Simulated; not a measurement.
**GaAs (F-43m) under uniaxial strain along [001]**

Aim: how do the optical modes of GaAs (F-43m) shift and split under this strain?

Main program and level: unnamed code; DFT PBE, scalar-relativistic, plane waves, PAW; PAW set soft_1.

## (1) The structure

The structure is cubic, space group F-43m (No. 216). Conventional cell: a = 5.654 Å, b = 5.654 Å, c = 5.654 Å, α = 90.00°, β = 90.00°, γ = 90.00°. Nearest to Ga lie 4 As at 2.45 Å. Nearest to As lie 4 Ga at 2.45 Å. Farther neighbours are not listed.

## (2) Bringing the structure to rest

The cell and atoms are relaxed, since residual forces and stress would shift the frequencies.

Contents of input.yaml:

```yaml
crystal:
  lattice:
    - [0.0, 2.82685, 2.82685]
    - [2.82685, 0.0, 2.82685]
    - [2.82685, 2.82685, 0.0]
  atoms:
    - { symbol: Ga, position: [0.0, 0.0, 0.0] }
    - { symbol: As, position: [0.75, 0.75, 0.75] }
kpoints:
  mp_grid: { grid: [12, 12, 12] }
hamiltonian:
  xc: pbe
  pseudopotentials: { kind: paw, paw: { folder: soft_1 } }
scf:
  occupations: { method: gaussian, width: 0.02 }
output:
  forces: true
  stress: true
  eigenvalues: true
  write_density: true
  write_potential: true
  elf: true
  volumetric_format: npy
relax:
  adjacent_minimum: "off"
  f_tol: 0.005
  max_steps: 80
  cell: { stress_tol: 0.05 }
```

On the command line:

```console
$ dft run input.yaml --threads 4 --pin off --max-ram 10240MiB --backend cpu --events-out ev --progress --plain --runs-dir out
```

Numbers of over 12 decimals in the logs are rounded to 6 here.

What it wrote:

```text
Engine: dft, aarch64-unknown-linux-gnu
Pseudopotentials: kind: paw
Pseudopotential: Ga, paw, valence charge 13, recommended cutoff 420 eV (normal), soft_1/Ga.paw
Pseudopotential: As, paw, valence charge 15, recommended cutoff 420 eV (normal), soft_1/As.paw
Functional definition: PBE
  parameter kappa = 0.804
  parameter beta = 0.066725
  exchange = pbe_x(kappa = kappa, mu = beta*pi^2/3)
  correlation = pbe_c(beta = beta)
Crystal: 2 atoms, lattice volume = 45.179 Å³
Basis set: ecut = 420 eV, 893 PW (Γ), exchange–correlation on 54×54×54 points (8 copies of the dense FFT grid, shifted against one another)
Bands: 18, of which v1, the nominal top of the filled ones, is band 14 counted from 1 (13 counted from 0)
Symmetry: 24 space group operations
Space group: F-43m (ITA 216), of the structure as read, at distance tolerance 3.6e-5 Å
k-points: 72 of 1728 (time reversal used)
Non-local potential: Ga, projectors of the file, l = 0: 2, l = 1: 2, l = 2: 3, l = 3: 1
Non-local potential: As, projectors of the file, l = 0: 2, l = 1: 2, l = 2: 3, l = 3: 1
PAW form: soft (Blöchl's): semilocal exchange-correlation on the pseudo side does not see the compensation charge
PAW one-centre angular grid: Ga, 590 points (default); XC on 64 Gauss nodes
PAW one-centre angular grid: As, 590 points (default); XC on 64 Gauss nodes
Initial density: superposition of atomic densities (chi_scale 0.1, normalization cell, long waves kept (reshape's long-wave potential 0.00 eV rms))
Initial wavefunctions: pseudopotential atomic-orbital guess
Functional: x = pbe(κ = 0.804, μ = 0.219515), c = pbe(β = 0.066725)
SCF iter   1: F=—  HF=-8639.935733 eV  |F-HF|=—  |Δ(HF+E_count)|=         —  Δρ=4.37e-2  dr2=4.80e-1  ethr=3.10e-3  ⟨swp⟩=6.0  Hψ=6211  notcnv=0
preconditioner: auto → none  [insulator: Δε(μ)=0.521 eV  Ē_g=15.729 eV  σ=0.020 eV  W_gap=1.00  n_scr=14 (ndim 8)  ℏωp=23.4 eV  f_vac=0.001  D(μ)=0.00/eV (n_scr^D=0)  ε∞_Penn≈3.2]
SCF iter   2: F=—  HF=-8639.864176 eV  |F-HF|=—  |Δ(HF+E_count)|=   7.16e-2  Δρ=1.87e-2  dr2=8.86e-2  ethr=1.72e-3  ⟨swp⟩=2.0  Hψ=2160  notcnv=0
SCF iter   3: F=—  HF=-8639.858655 eV  |F-HF|=—  |Δ(HF+E_count)|=   5.52e-3  Δρ=6.01e-3  dr2=9.40e-3  ethr=3.16e-4  ⟨swp⟩=2.1  Hψ=2252  notcnv=0
SCF iter   4: F=—  HF=-8639.850855 eV  |F-HF|=—  |Δ(HF+E_count)|=   7.80e-3  Δρ=9.09e-4  dr2=1.30e-4  ethr=3.36e-5  ⟨swp⟩=2.7  Hψ=2306  notcnv=0
SCF iter   5: F=—  HF=-8639.850944 eV  |F-HF|=—  |Δ(HF+E_count)|=   8.85e-5  Δρ=2.39e-4  dr2=1.88e-5  ethr=4.63e-7  ⟨swp⟩=2.0  Hψ=2304  notcnv=0
SCF iter   6: F=—  HF=-8639.850943 eV  |F-HF|=—  |Δ(HF+E_count)|=   4.78e-7  Δρ=6.93e-5  dr2=1.19e-6  ethr=6.73e-8  ⟨swp⟩=2.0  Hψ=2304  notcnv=0
SCF iter   7: F=-8639.850943 eV  HF=-8639.850943 eV  |F-HF|=2.23e-8  |Δ(HF+E_count)|=   1.64e-7  Δρ=1.07e-5  dr2=3.55e-8  ethr=3.57e-10  ⟨swp⟩=9.8  Hψ=11335  notcnv=0
SCF 1 converged in 7 iterations: F = -8639.850943 eV  dr2 = 3.55e-8
  Residual-converged pass: ⟨swp⟩=1.0  Hψ=1585  notcnv=0  max |occ|·‖R‖ = 7.1e-9 eV (tolerance 1.0e-8 eV)  dr2=3.55e-8  dr2_onsite=7.65e-8  max |Δocc| = 1.7e-83
  greatest PAW one-centre occupation: 0.999 electrons in one spin orbital (limit 2), on the As atom at site 1 (counted from 0), in its partial waves of l = 2
relax step   1: F+E_penalty+E_count = -8639.85094345 eV  Δ(F+E_penalty+E_count) = +0.000e0 eV  max|allowed force component| = 2.638e-18 eV/Å  Δτ_max = 0.0000 Å  P = +3.313 GPa  Ω = 45.179 Å³  (7 SCF iters, dr2 threshold 1.00e-7 eV, accepted)
Crystal: 2 atoms, lattice volume = 46.959 Å³
Basis set: ecut = 420 eV, 941 PW (Γ), exchange–correlation on 54×54×54 points (8 copies of the dense FFT grid, shifted against one another)
Initial density: handed on by an earlier stage of this run
Initial wavefunctions: those handed on with the density
iter 1 solved again at ethr=4.81e-6 eV; its pass at ethr=3.10e-3 eV (dr2=1.35e-3 eV) is discarded
SCF iter   1: F=—  HF=-8639.871805 eV  |F-HF|=—  |Δ(HF+E_count)|=         —  Δρ=1.65e-3  dr2=1.33e-3  ethr=4.81e-6  ⟨swp⟩=2.0  Hψ=8826  notcnv=0
preconditioner: auto → none  [insulator: Δε(μ)=0.236 eV  Ē_g=15.274 eV  σ=0.020 eV  W_gap=1.00  n_scr=14 (ndim 8)  ℏωp=23.0 eV  f_vac=0.101  D(μ)=0.00/eV (n_scr^D=0)  ε∞_Penn≈3.3]
SCF iter   2: F=—  HF=-8639.871809 eV  |F-HF|=—  |Δ(HF+E_count)|=   3.51e-6  Δρ=7.07e-4  dr2=2.27e-4  ethr=4.73e-6  ⟨swp⟩=2.0  Hψ=1944  notcnv=0
SCF iter   3: F=—  HF=-8639.871882 eV  |F-HF|=—  |Δ(HF+E_count)|=   7.28e-5  Δρ=2.23e-4  dr2=1.43e-5  ethr=8.12e-7  ⟨swp⟩=2.3  Hψ=2287  notcnv=0
SCF iter   4: F=—  HF=-8639.871868 eV  |F-HF|=—  |Δ(HF+E_count)|=   1.35e-5  Δρ=5.43e-5  dr2=9.56e-7  ethr=5.10e-8  ⟨swp⟩=2.0  Hψ=2304  notcnv=0
SCF iter   5: F=-8639.871869 eV  HF=-8639.871869 eV  |F-HF|=1.47e-7  |Δ(HF+E_count)|=   1.09e-6  Δρ=1.85e-5  dr2=1.89e-7  ethr=7.14e-10  ⟨swp⟩=10.8  Hψ=12175  notcnv=0
SCF 2 converged in 5 iterations: F = -8639.871869 eV  dr2 = 1.89e-7
  Residual-converged pass: ⟨swp⟩=1.0  Hψ=1588  notcnv=0  max |occ|·‖R‖ = 7.0e-9 eV (tolerance 1.0e-8 eV)  dr2=1.89e-7  dr2_onsite=1.91e-7  max |Δocc| = 4.3e-26
relax step   2: F+E_penalty+E_count = -8639.87186905 eV  Δ(F+E_penalty+E_count) = -2.093e-2 eV  max|allowed force component| = 4.536e-18 eV/Å  Δτ_max = 0.0000 Å  P = +0.617 GPa  Ω = 46.959 Å³  energy of the carried Pulay correction = -3.656e-4 eV  (5 SCF iters, dr2 threshold 2.00e-7 eV, accepted)
Crystal: 2 atoms, lattice volume = 47.386 Å³
iter 1 solved again at ethr=2.53e-7 eV; its pass at ethr=3.10e-3 eV (dr2=7.08e-5 eV) is discarded
SCF iter   1: F=—  HF=-8639.872669 eV  |F-HF|=—  |Δ(HF+E_count)|=         —  Δρ=3.91e-4  dr2=7.26e-5  ethr=2.53e-7  ⟨swp⟩=3.3  Hψ=8569  notcnv=0
preconditioner: auto → none  [insulator: Δε(μ)=0.168 eV  Ē_g=15.247 eV  σ=0.020 eV  W_gap=1.00  n_scr=14 (ndim 8)  ℏωp=22.9 eV  f_vac=0.097  D(μ)=0.00/eV (n_scr^D=0)  ε∞_Penn≈3.3]
SCF iter   2: F=—  HF=-8639.872667 eV  |F-HF|=—  |Δ(HF+E_count)|=   1.79e-6  Δρ=1.64e-4  dr2=1.25e-5  ethr=2.53e-7  ⟨swp⟩=2.0  Hψ=1944  notcnv=0
SCF iter   3: F=—  HF=-8639.872672 eV  |F-HF|=—  |Δ(HF+E_count)|=   4.78e-6  Δρ=6.26e-5  dr2=1.20e-6  ethr=4.45e-8  ⟨swp⟩=2.0  Hψ=1945  notcnv=0
SCF iter   4: F=-8639.872671 eV  HF=-8639.872671 eV  |F-HF|=5.31e-8  |Δ(HF+E_count)|=   7.40e-7  Δρ=1.34e-5  dr2=5.98e-8  ethr=7.14e-10  ⟨swp⟩=11.7  Hψ=12312  notcnv=0
SCF 3 converged in 4 iterations: F = -8639.872671 eV  dr2 = 5.98e-8
relax step   3: F+E_penalty+E_count = -8639.87267127 eV  Δ(F+E_penalty+E_count) = -8.022e-4 eV  max|allowed force component| = 4.789e-18 eV/Å  Δτ_max = 0.0000 Å  P = +0.052 GPa  Ω = 47.386 Å³  energy of the carried Pulay correction = -4.512e-4 eV  (4 SCF iters, dr2 threshold 2.00e-7 eV, accepted)
[...]
relax step   4: F+E_penalty+E_count = -8639.87267006 eV  Δ(F+E_penalty+E_count) = +1.207e-6 eV  max|allowed force component| = 9.035e-18 eV/Å  Δτ_max = 0.0000 Å  P = +0.001 GPa  Ω = 47.426 Å³  energy of the carried Pulay correction = -4.592e-4 eV  (4 SCF iters, dr2 threshold 6.82e-9 eV, accepted)
Basis set: ecut = 420 eV, 941 PW (Γ), exchange–correlation on 60×60×60 points (8 copies of the dense FFT grid, shifted against one another)
Initial wavefunctions: pseudopotential atomic-orbital guess (no wavefunctions were taken with the density)
iter 1 solved again at ethr=3.91e-7 eV; its pass at ethr=3.10e-3 eV (dr2=1.10e-4 eV) is discarded
SCF iter   1: F=—  HF=-8639.871148 eV  |F-HF|=—  |Δ(HF+E_count)|=         —  Δρ=3.97e-4  dr2=2.34e-6  ethr=3.91e-7  ⟨swp⟩=3.0  Hψ=9293  notcnv=0
preconditioner: auto → none  [insulator: Δε(μ)=0.162 eV  Ē_g=15.249 eV  σ=0.020 eV  W_gap=1.00  n_scr=14 (ndim 8)  ℏωp=22.9 eV  f_vac=0.093  D(μ)=0.00/eV (n_scr^D=0)  ε∞_Penn≈3.3]
SCF iter   2: F=—  HF=-8639.872645 eV  |F-HF|=—  |Δ(HF+E_count)|=   1.50e-3  Δρ=2.02e-4  dr2=8.57e-7  ethr=8.37e-9  ⟨swp⟩=2.0  Hψ=1950  notcnv=0
SCF iter   3: F=—  HF=-8639.873107 eV  |F-HF|=—  |Δ(HF+E_count)|=   4.61e-4  Δρ=4.37e-5  dr2=1.35e-7  ethr=3.06e-9  ⟨swp⟩=2.0  Hψ=1944  notcnv=0
SCF iter   4: F=—  HF=-8639.873128 eV  |F-HF|=—  |Δ(HF+E_count)|=   2.14e-5  Δρ=8.57e-6  dr2=7.49e-9  ethr=4.84e-10  ⟨swp⟩=2.0  Hψ=1944  notcnv=0
SCF iter   5: F=—  HF=-8639.873129 eV  |F-HF|=—  |Δ(HF+E_count)|=   6.13e-7  Δρ=9.84e-7  dr2=2.31e-10  ethr=2.67e-11  ⟨swp⟩=2.0  Hψ=1944  notcnv=0
SCF iter   6: F=-8639.873129 eV  HF=-8639.873129 eV  |F-HF|=6.00e-11  |Δ(HF+E_count)|=   6.19e-9  Δρ=1.97e-7  dr2=1.50e-11  ethr=1.00e-12  ⟨swp⟩=4.0  Hψ=6113  notcnv=0
SCF 5 converged in 6 iterations: F = -8639.873129 eV  dr2 = 1.50e-11
relax step   5: F+E_penalty+E_count = -8639.87312884 eV  Δ(F+E_penalty+E_count) = -4.588e-4 eV  max|allowed force component| = 9.017e-18 eV/Å  Δτ_max = 0.0000 Å  P = +0.001 GPa  Ω = 47.426 Å³  stress off target by 8.47e-4 GPa  SCF on the basis re-selected at this cell (its energy is not comparable with the rows above)  (6 SCF iters)
basis re-selected at this cell: Δ(F+E_penalty+E_count) = -4.588e-4 eV, ΔP = -0.000 GPa vs the last step (what re-selecting the basis moved, of the pressure what is left beyond the Pulay correction that the steps carried, after the strain that the cell walked since its last selection, with what the two solves' SCF thresholds leave and, on support functions, any second-order correction that the steps lacked; it is no measure of the basis error at this ecutwfc). The dense FFT grid was sized anew with the basis: this SCF ran on 30×30×30 points, the steps before it on 27×27×27, so part of this shift can come from that change (see relax.cell in the input reference). [rest of the remark cut]
SCF converged after 6 iterations
Free energy (F): -8639.873129 eV
Harris-Foulkes:  -8639.873129 eV  (|F-HF|=6.00e-11)
Internal energy: -8639.873129 eV  (E = F + TS)
E sigma→0 (E₀):  -8639.873129 eV
Fermi energy:    7.374947 eV
--- Per-component energies (eV) ---
  E_band       = -334.453525
  E_kinetic    = 208.616799
  E_local      = -3728.551953  (includes V_loc(G=0)·N_el)
  E_nonlocal   = -486.473316
  E_hartree    = 2159.992160
  E_xc         = -133.350007
  E_vxc        = -129.210230  (∫ρ·V_xc dr)
  E_paw        = -4004.680578  (= ΣΔE_a)
  E_vpaw       = -518.818861  (= ΣTr[D̂ρ^β])
  E_aug_tail   = -0.000233  (compensation charges beyond the density's cutoff)
  E_ewald      = -2655.426001
  E_smearing   = -0.000000  (= −TS)
  E_closure    = 0.000000  (closes the sum)
  Σ components = -8639.873129   (vs F -8639.873129, Δ=0.00e0)
--- Forces (eV/Å), atoms counted from 1 ---
  atom   1  Ga    -0.00000000    -0.00000000    -0.00000000
  atom   2  As     0.00000000     0.00000000     0.00000000
  max |Σ_I F_I| component: 1.48e-17 eV/Å
--- Stress (GPa, compression-positive) ---
        0.000847       0.000000       0.000000
       -0.000000       0.000847       0.000000
        0.000000       0.000000       0.000847
  P = ⅓ Tr σ = 0.0008 GPa (0.008 kbar)
--- Band table (eV; the first three rows and the last of 72) ---
  k-point 0: bands = [... 10 lower, -5.0960, 7.2929, 7.2929, 7.2929, 7.4543, 11.0194, 11.0194, 11.0194]
  k-point 1: bands = [... 10 lower, -5.0199, 6.0126, 7.1884, 7.1884, 8.4032, 11.1447, 11.1773, 11.1773]
  k-point 2: bands = [... 10 lower, -4.7982, 4.5938, 6.9405, 6.9405, 8.7317, 11.5350, 11.5350, 11.8328]
  k-point 71: bands = [... 10 lower, -2.7578, 0.8730, 3.9856, 4.1772, 11.6894, 11.9908, 12.5541, 13.3222]
--- Relaxed structure (4 steps of the walk, 4 accepted, 1 SCFs on fresh bases) ---
  F+E_penalty+E_count = -8639.87312884 eV   max|allowed force component| = 9.017e-18 eV/Å   (the final SCF, on the basis selected at the relaxed cell)
  cell:  # Å, volume = 47.4256 Å³
    - [0, 2.872947, 2.872947]
    - [2.872947, 0, 2.872947]
    - [2.872947, 2.872947, 0]
  atoms:
    - { symbol: Ga, position: [0, 0, 0] }
    - { symbol: As, position: [0.750000, 0.750000, 0.750000] }
```

The job ended after 9.5 s (4 threads of Arm Neoverse V1, shared host; peak memory 0.44 GiB).

Step by step:

```csv
step,energy less that of the first step (eV),largest force component (eV/Å),pressure (GPa),volume (Å³)
1,0.0000,0.0000,3.31,45.18
2,-0.0209,0.0000,0.62,46.96
3,-0.0217,0.0000,0.05,47.39
4,-0.0217,0.0000,0.00,47.43
5*,-0.0222,0.0000,0.00,47.43
```

Relaxation steps marked * repeat the geometry before them on a plane-wave basis chosen anew for their cell, so energy and pressure can jump there.

The run keeps the 24 symmetry operations that it works with, so distortions that break them were not tested.

```csv
"conventional cell, symmetrised",before,after,change
a (Å),5.654,5.746,+1.6 %
b (Å),5.654,5.746,+1.6 %
c (Å),5.654,5.746,+1.6 %
volume (Å³/atom),22.59,23.71,+5.0 %
```

Final coordinates:

```
Ga As
1.0
     0.00000    2.87295    2.87295
     2.87295    0.00000    2.87295
     2.87295    2.87295    0.00000
Ga As
1 1
Direct
  0.00000 0.00000 0.00000
  0.75000 0.75000 0.75000
```

Numbers from this step:

```yaml
pressure: 8.47e-4 GPa
gap_on_the_k_mesh: 0.1614 eV
volume_per_atom: 23.71 Å³
```

ELF in the ac plane of a cell with a along [110], b along [-110] and c along [001] of the cube at fractional y = 0.000, with atoms of Ga and As within 0.2 Å of it. It is the smooth field of the valence electrons, not physical close to the nuclei.

Ten even steps from '_' (0.01) to '@' (0.75), each cell a mean:
```
__..----------------..____::--==------==--::__
::::--::..____..::--::::::----::..__..::----::
------..________::----------::..______..::----
--::::____________::------::..__________..::--
....________________........______________....
______________________________________________
________........________________......________
______..--++++--..__________..::==++==::..____
____::++##%%%%##==::______..--**##%%##**--..__
__..==##%%####%%##==..____::**##%%##%%##**::__
..--**##**====**##**--....++####++--++####==..
::++%%%%==....++%%%%++::--##%%##::..::##%%**--
--++@@@@**::::**@@@@++--==##@@%%--..--%%@@##==
--==##@@%%****%%@@##==----++@@@@##**##@@@@++--
__::==%%@@%%%%@@%%==::__..--**@@@@%%@@@@**--..
..__--++########++--__..__::==**######**==::__
```
Columns run along a (8.1 Å), rows up along c (5.7 Å), edges of the conventional cell, whose origin can differ from the input's. Atoms in or near the plane, at fractional coordinates: Ga at (0.50, 0.00), Ga at (0.00, 0.00), As at (0.75, 0.25), As at (0.25, 0.25).

Electrostatic potential energy in the ac plane of a cell with a along [110], b along [-110] and c along [001] of the cube at fractional y = 0.000, with atoms of Ga and As within 0.2 Å of it. With pseudopotentials it is smooth inside the atoms' cores, unlike the true potential.

Ten even steps from '_' (-8 eV) to '@' (41 eV), each cell a mean:
```
@@**..::--------::..**@@%%::..----------..--%%
--....------------....--::..::----------::..::
..::::------------::......::--------------::..
----------------------------------------------
----------------------------------------------
----------------------------------------------
----------------------------------------------
----------------------------------------------
----------::::------------------::::::--------
------::________::------------..______..------
------____----__..----------::__..--..__::----
----::__::%%%%::__::--------..__++@@++__..----
::::::__..****..__::::::::::..__==##==__..::::
....::..________..::........::____..____::....
##--..::......::::..--##++....::..__..::....**
@@##..::--------::..##@@@@--..--------::..--@@
```
Columns run along a (8.1 Å; values clipped at the 3rd and 97th percentile), rows up along c (5.7 Å), edges of the conventional cell, whose origin can differ from the input's. Atoms in or near the plane, at fractional coordinates: Ga at (0.50, 0.00), Ga at (0.00, 0.00), As at (0.75, 0.25), As at (0.25, 0.25).

Valence density in the ac plane of a cell with a along [110], b along [-110] and c along [001] of the cube at fractional y = 0.000, with atoms of Ga and As within 0.2 Å of it. It is the smooth field of the valence electrons, not physical close to the nuclei.

Values in e/Å³, 9 rows by 16 columns, each cell a mean:
```
11  1  0  0  0  0  0  6 11  1  0  0  0  0  0  6
 0  0  0  0  0  0  0  0  0  0  0  0  0  0  0  0
 0  0  0  0  0  0  0  0  0  0  0  0  0  0  0  0
 0  0  0  0  0  0  0  0  0  0  0  0  0  0  0  0
 0  0  0  0  0  0  0  0  0  0  0  0  0  0  0  0
 0  0  0  1  2  0  0  0  0  0  0  1  2  0  0  0
 0  0  1 14 24  2  0  0  0  0  1 14 24  2  0  0
 1  0  1  3  5  1  0  1  1  0  1  3  5  1  0  1
19  1  0  0  0  0  1 11 19  1  0  0  0  0  1 11
```
Columns run along a (8.1 Å), rows up along c (5.7 Å), edges of the conventional cell, whose origin can differ from the input's. Atoms in or near the plane, at fractional coordinates: Ga at (0.50, 0.00), Ga at (0.00, 0.00), As at (0.75, 0.25), As at (0.25, 0.25).

In this step the volume went from 22.59 to 23.71 Å³/atom.

(Part 1 of 3 ends here.)

[Logs are printed without paths, hosts, clocks, repeated set-up lines and the standing remarks that a program may print on its own settings, such as how far it seeks lower states.]

[Hosts, paths, dates, database ids (printed as entryN), source tags and the programs' standing remarks are cut or masked in the printed files.]
